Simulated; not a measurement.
**MnF2: exchange against the Hubbard U, a fit and a prediction**

One exchange coupling of MnF2 was computed for several values of U. Fit a simple law to all rows but one, and predict the row left out.

Program: an electronic-structure code. Level of theory: PBEsol with U = 4 eV on Mn d; plane-wave spin-polarised DFT, collinear, default PAW files, exchange couplings from one run's states. Results are calculated unless marked as measured.

In doubt: warnings of the run leave room for a lower electronic state (in some of the runs), so energies may not be the lowest and differences between runs may mislead.

## (1) The starting structure

The structure is tetragonal, space group P4_2/mnm (No. 136). The conventional cell has a = 4.874 Å, b = 4.874 Å, c = 3.311 Å, α = 90.00°, β = 90.00°, γ = 90.00°. Mn has 6 F at 2.10 to 2.13 Å nearest. Nearest to F lie 3 Mn at 2.10 to 2.13 Å. Farther neighbours and most contacts between anions are not listed.

## (2) The reference run

The input, input.yaml:

```yaml
crystal:
  lattice:
    - [4.8738, 0.0, 0.0]
    - [0.0, 4.8738, 0.0]
    - [0.0, 0.0, 3.3107]
  atoms:
    - { symbol: Mn, position: [0.0, 0.0, 0.0], spin: 4.2 }
    - { symbol: Mn, position: [0.5, 0.5, 0.5], spin: -4.2 }
    - { symbol: F, position: [0.3053, 0.3053, 0.0] }
    - { symbol: F, position: [0.1947, 0.8053, 0.5] }
    - { symbol: F, position: [0.6947, 0.6947, 0.0] }
    - { symbol: F, position: [0.8053, 0.1947, 0.5] }
magnetization:
  spin_polarized: true
kpoints:
  mp_grid: { grid: [6, 6, 10] }
  band_path:
    path:
      - [0.0, 0.0, 0.0]
      - [0.5, 0.5, 0.0]
      - [0.5, 0.5, 0.0]
      - [0.5, -0.5, 0.0]
      - [0.0, 0.0, 0.0]
      - [0.0, 0.0, 0.5]
      - [0.5, -0.5, 0.5]
    npoints: 11
hamiltonian:
  xc: pbesol
  hubbard:
    sites: [{ species: Mn, l: d, u_eff: 4.0, starting_ns: occupation_matrices }]
    projectors: ortho-atomic
scf:
  occupations: { method: fermi_dirac, width: 0.02 }
  lower_state_search: "off"
output:
  write_bands: true
  eigenstates:
    nscf_kmesh: { grid: [6, 6, 10] }
    top_band: c43
    exchange_couplings: { magnetic: [{ species: Mn }] }
checkpoint:
  read: ground.run
```

On the command line:

```bash
dft run input.yaml --threads 4 --pin off --max-ram 15360MiB --backend cpu --events-out ev --progress --plain --runs-dir out
```

Numbers of over 12 decimals in the logs are rounded to 6 here.

The log of the run:

```text
[...]
k-point 0 ↑: bands = [... 25 lower, 3.1326, 3.5602, 4.7138, 5.1841, 8.6737, 10.7943, 11.3103, 11.3140, ... 7 higher]
  k-point 1 ↑: bands = [... 25 lower, 3.2695, 3.5356, 4.7066, 5.0730, 8.9453, 10.8539, 11.2852, 11.2930, ... 7 higher]
  k-point 2 ↑: bands = [... 25 lower, 3.4862, 3.5010, 4.6911, 4.8271, 9.6642, 11.0018, 11.2266, 11.2378, ... 7 higher]
  k-point 77 ↓: bands = [... 25 lower, 3.3117, 3.6377, 4.4071, 4.9779, 11.0793, 11.0848, 11.3321, 11.6181, ... 7 higher]
Occupation matrices written to <dir>
[key lines of the parts left out:]
SCF converged after 13 iterations
Magnetization: 0.0000 μB (29.0000 up, 29.0000 down)
Free energy (F): -10940.461490 eV
Fermi energy:    6.976240 eV
```

Run time: 3.5 min. Hardware: 4 threads of Arm Neoverse V2, shared host; peak memory 1.4 GiB.

The state is antiferromagnetic, the couplings are taken by the formula for constrained moments, and E = −Σ J_ij e_i·e_j over ordered pairs of unit vectors. The series follows the Mn–Mn pairs at 3.82 Å that are the strongest in this run. The other runs read the same saved state with another U_eff and converge it again.

## (3) The series

| U (eV) | J (meV) | mean-field temperature (K) | largest moment (μB) | cheapest rotation on the mesh | gap |
| --- | --- | --- | --- | --- | --- |
| 0 | -3.831 | 221 | 4.13 | not negative | open |
| 2.4 | ? | ? | ? | ? | ? |
| 4 | -1.49 | 99.4 | 4.22 | not negative | open |
| 5.6 | -1.079 | 77.3 | 4.24 | not negative | open |

The cheapest rotation is the lowest energy of a small turn of the moments; a negative one marks a state that is not the lowest by its couplings. Wanted: J at U = 2.4 eV.

## (4) The fit

As a first guess: antiferromagnetic exchange by virtual hops, direct or through an anion, goes as t²/(U + Δ) in its simplest form, with a hopping t and an offset Δ that U does not change. Then 1/|J| is a straight line in U: 1/|J| = a + b U.

| x = U | y = 1/\|J\| | x − x̄ | y − ȳ | fit |
| --- | --- | --- | --- | --- |
| 0 | 0.2610 | -3.20 | -0.359 | 0.2493 |
| 4 | 0.6711 | 0.800 | 0.0515 | 0.7122 |
| 5.6 | 0.9268 | 2.4 | 0.307 | 0.8974 |

With x̄ = 3.200 and ȳ = 0.6197, least squares gives b = Σ(x − x̄)(y − ȳ)/Σ(x − x̄)² = 0.1157 and a = ȳ − b x̄ = 0.2493. At x = 2.4 the line gives y = 0.5271, so J = -1.90 meV.

## (5) Outcome

| Item | Value |
| --- | --- |
| J predicted by the fit | -1.90 meV |
| J of the withheld run | -2.11 meV |
| mean-field temperature of the withheld run | 132 K |
| largest moment of the withheld run | 4.19 μB |
| its cheapest rotation and gap | not negative, open |

In words: The fit predicts -1.90 meV, and the withheld run gave -2.11 meV: a miss of 9.9 %. The line holds the rows used within 6 % of J. No offset Δ is read from this fit.

What this leaves open: Leaving out the upper third of the empty bands moves the rigid couplings by up to 5.3 % in these runs, a measure of how firm the rows are. Temperatures are mean-field values for classical spins, which lie above the model's own transition. Against total energies, these couplings put the other orders at 12 meV («antiferro q=(0,1/2,0) +−+−», self-consistent 8.9), 14 meV («antiferro q=(0,0,1/2) +−+−», self-consistent 9.5), 14 meV («antiferro q=(0,1/2,1/2) +−+−», self-consistent 9.5), 14 meV («antiferro q=(1/2,1/2,1/2) +−+−», self-consistent 9.8) and 24 meV («ferro ++», self-consistent 18) a magnetic atom above «antiferro +−» (free energies at a smearing of 0.02 eV; pairs out to 11.5 Å, the last 1 Å of which moves the sums by up to 0.0014 meV; q in fractions of the reciprocal vectors of the smallest cell). The cell is a database entry; whether it is the phase that this substance takes at low temperature was not checked, so the results belong to this structure alone. The program's own search for lower states was off in the run that this rests on.

[Logs and program files are shortened in this print: banners, set-up blocks, solver, clock and traceback lines can be left out without a mark of their own.]

[Logs are printed without paths, hosts, clocks, repeated set-up lines and the standing remarks that a program may print on its own settings, such as how far it seeks lower states.]

[Hosts, paths, dates, database ids (printed as entryN), source tags and the programs' standing remarks are cut or masked in the printed files.]

[Where a cell is said to come from a database of computed structures, the database is the Materials Project.]
